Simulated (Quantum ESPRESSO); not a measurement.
# Magnetic state of Mn3O4 (Hausmannite) from several starts, part 3 of 3

Aim: find out which collinear order of Mn3O4 (Hausmannite) costs least.

Quantum ESPRESSO 7.5; PBE with U = 4 eV on Mn d (ortho-atomic projectors); plane waves with GBRV 1.5 PBE potentials, no spin-orbit coupling.

So far, absolute magnetization (μB): step 2 (start 1: ferro ++++++) 26.6; step 3 (start 2: antiferro +−+−+−) 26.1; step 4 (run 3, typed as antiferro +++−−−) 26.0; step 5 (run 4, typed as antiferro +−++−−) 26.1.

## 6. Start 5: ferri +−++++

pw.in

```
&CONTROL
  calculation = 'scf'
  prefix = 'pwscf'
  outdir = './tmp'
  pseudo_dir = './pseudo'
  disk_io = 'nowf'
  tprnfor = .true.
  tstress = .true.
/
&SYSTEM
  ibrav = 0
  celldm(1) = 8
  nat = 14
  ntyp = 3
  ecutwfc = 40
  ecutrho = 280
  nbnd = 96
  occupations = 'smearing'
  smearing = 'fd'
  degauss = 0.00367493
  nspin = 2
  starting_magnetization(1) = 0.3
  starting_magnetization(2) = -0.3
  starting_magnetization(3) = 0
/
&ELECTRONS
  conv_thr = 2.8d-08
  electron_maxstep = 150
  mixing_beta = 0.3
/
ATOMIC_SPECIES
Mn1    54.9380 mn_pbe_v1.5.uspp.F.UPF
Mn2    54.9380 mn_pbe_v1.5.uspp.F.UPF
O      15.9990 o_pbe_v1.2.uspp.F.UPF
CELL_PARAMETERS alat
  -0.6808919442792    0.6808919442792    1.1151746292948
   0.6808919442792   -0.6808919442792    1.1151746292948
   0.6808919442792    0.6808919442792   -1.1151746292948
ATOMIC_POSITIONS crystal
Mn1     0.0000000000    0.0000000000    0.0000000000
Mn2     0.7500000000    0.2500000000    0.5000000000
Mn1     0.8750000000    0.6250000000    0.2500000000
Mn1     0.3750000000    0.6250000000    0.2500000000
Mn1     0.3750000000    0.6250000000    0.7500000000
Mn1     0.3750000000    0.1250000000    0.7500000000
O       0.6061000000    0.3839000000    0.2222000000
O       0.1339000000    0.4117000000    0.2778000000
O       0.1617000000    0.3839000000    0.7778000000
O       0.1339000000    0.8561000000    0.7222000000
O       0.1439000000    0.8661000000    0.2778000000
O       0.6161000000    0.3939000000    0.7778000000
O       0.5883000000    0.8661000000    0.7222000000
O       0.6161000000    0.8383000000    0.2222000000
K_POINTS automatic
6 6 6 0 0 0
HUBBARD {ortho-atomic}
U Mn1-3d 4.0000
U Mn2-3d 4.0000
```

Started as:

```
OMP_NUM_THREADS=1 mpirun -n 8 pw.x -nk 8 -in pw.in > pw.out
```

The program printed:

```text
     [... lines left out ...]
Program PWSCF v.7.5 starts
     [... lines left out ...]
     number of atoms/cell      =           14
     [... lines left out ...]
     number of electrons       =       138.00
     number of Kohn-Sham states=           96
     kinetic-energy cutoff     =      40.0000  Ry
     charge density cutoff     =     280.0000  Ry
     scf convergence threshold =      2.8E-08
     [... lines left out ...]
      8 Sym. Ops. (no inversion) found
     [... lines left out ...]
     number of k points=    30  Fermi-Dirac smearing, width (Ry)=  0.0037
     [... lines left out ...]
     iteration # 14     ecut=    40.00 Ry     beta= 0.30
     [... lines left out ...]
     Magnetic moment per site  (integrated on atomic sphere of radius R)
     atom   1 (R=0.188)  charge= 11.9231  magn=  3.9137
     atom   2 (R=0.199)  charge= 12.2085  magn= -4.0195
     atom   3 (R=0.188)  charge= 11.8393  magn=  3.3876
     atom   4 (R=0.188)  charge= 11.8393  magn=  3.3876
     atom   5 (R=0.188)  charge= 11.8393  magn=  3.3876
     atom   6 (R=0.188)  charge= 11.8393  magn=  3.3876
     atom   7 (R=0.188)  charge=  5.3674  magn= -0.0060
     atom   8 (R=0.188)  charge=  5.3666  magn=  0.0069
     atom   9 (R=0.188)  charge=  5.3674  magn= -0.0060
     atom  10 (R=0.188)  charge=  5.3666  magn=  0.0069
     atom  11 (R=0.188)  charge=  5.3666  magn=  0.0069
     atom  12 (R=0.188)  charge=  5.3674  magn= -0.0060
     atom  13 (R=0.188)  charge=  5.3666  magn=  0.0069
     atom  14 (R=0.188)  charge=  5.3674  magn= -0.0060
     [... lines left out ...]
     Tr[ns(  1)] (up, down, total) =   4.91902  0.25858  5.17759
     [... lines left out ...]
     Tr[ns(  2)] (up, down, total) =   0.28767  4.93281  5.22048
     [... lines left out ...]
     Tr[ns(  3)] (up, down, total) =   4.48556  0.57322  5.05878
     [... lines left out ...]
     Tr[ns(  4)] (up, down, total) =   4.48556  0.57322  5.05878
     [... lines left out ...]
     Tr[ns(  5)] (up, down, total) =   4.48556  0.57322  5.05878
     [... lines left out ...]
     Tr[ns(  6)] (up, down, total) =   4.48556  0.57322  5.05878
     [... lines left out ...]
     the Fermi energy is    10.8079 ev
!    total energy              =   -1525.52276263 Ry
     estimated scf accuracy    <          4.5E-09 Ry
     smearing contrib. (-TS)   =      -0.00000080 Ry
     [... lines left out ...]
     total magnetization       =    16.00 Bohr mag/cell
     absolute magnetization    =    26.18 Bohr mag/cell
     convergence has been achieved in  14 iterations
     [... lines left out ...]
     Total force =     0.041201     Total SCF correction =     0.000035
     [... lines left out ...]
          total   stress  (Ry/bohr**3)                   (kbar)     P=      100.69
     [... lines left out ...]
```

Run time: 3.4 min. Hardware: 8 MPI ranks of Intel Xeon at 2.70GHz, shared host; peak memory 2.1 GiB.

Read from the output:

```
smearing term TS       : 1.08e-5 eV
pressure               : 10.07 GPa
magnetization          : 16 μB
absolute magnetization : 26.18 μB
final state            : ferrimagnetic
largest moment         : 4.019 μB
```

## 7. The states side by side

An order is kept where moments of 0.15 μB or more survive with the typed signs; meshes match where a doubled cell samples the same k points as the first cell.

Ferrimagnetic means that a moment over 0.15 μB on a transition or rare-earth metal, induced ones included, opposes the net moment. Orders:

| start | final state | typed order kept | energy over the lowest (meV a seeded atom) | largest site moment (μB) | net moment (μB a cell of the first run) | mesh matched | CPU time (s) |
| --- | --- | --- | --- | --- | --- | --- | --- |
| ferro ++++++ | ferromagnetic | yes | 41.78 | 3.916 | 26 | yes | 2171 |
| antiferro +-+-+- | antiferromagnetic | yes | 19.73 | 3.904 | 0 | yes | 2639 |
| antiferro +++--- | ferrimagnetic | yes | 10.8 | 3.902 | 2 | yes | 3806 |
| antiferro +-++-- | antiferromagnetic | yes | 0 | 3.904 | 0 | yes | 3487 |
| ferri +-++++ | ferrimagnetic | yes | 26.59 | 4.019 | 16 | yes | 1617 |

## 8. Occupations of the corrected shells in the lowest state

Occupations of the Hubbard shells:

| block | type | shell | spin | electrons | occupation numbers |
| --- | --- | --- | --- | --- | --- |
| 1 | Mn1 | 3d | up | 4.926 | 0.975 0.976 0.986 0.993 0.995 |
| 1 | Mn1 | 3d | down | 0.2723 | 0.025 0.034 0.068 0.073 0.073 |
| 2 | Mn2 | 3d | up | 0.2723 | 0.025 0.034 0.068 0.073 0.073 |
| 2 | Mn2 | 3d | down | 4.926 | 0.975 0.976 0.986 0.993 0.995 |
| 3 | Mn1 | 3d | up | 4.48 | 0.506 0.983 0.996 0.997 0.998 |
| 3 | Mn1 | 3d | down | 0.5905 | 0.055 0.062 0.079 0.137 0.258 |
| 4 | Mn1 | 3d | up | 4.48 | 0.506 0.983 0.996 0.997 0.998 |
| 4 | Mn1 | 3d | down | 0.5905 | 0.055 0.062 0.079 0.137 0.258 |
| 5 | Mn2 | 3d | up | 0.5905 | 0.055 0.062 0.079 0.137 0.258 |
| 5 | Mn2 | 3d | down | 4.48 | 0.506 0.983 0.996 0.997 0.998 |
| 6 | Mn2 | 3d | up | 0.5905 | 0.055 0.062 0.079 0.137 0.258 |
| 6 | Mn2 | 3d | down | 4.48 | 0.506 0.983 0.996 0.997 0.998 |

## 9. Outcome

- lowest state found: antiferromagnetic (from antiferro +-++--)
- largest site moment: 3.90 μB
- next state with moments: ferrimagnetic, 10.8 meV a seeded atom higher

**Reading.** Only these 5 starts were compared; other wavevectors, canted and longer-period orders were not.

[Logs and program files are shortened in this print: banners, set-up blocks, solver, clock and traceback lines can be left out without a mark of their own.]

[Logs are printed without paths, hosts, clocks, repeated set-up lines and the standing remarks that a program may print on its own settings, such as how far it seeks lower states.]

[Hosts, paths, dates, database ids (printed as entryN), source tags and the programs' standing remarks are cut or masked in the printed files.]

[Where a cell is said to come from a database of computed structures, the database is the Materials Project.]
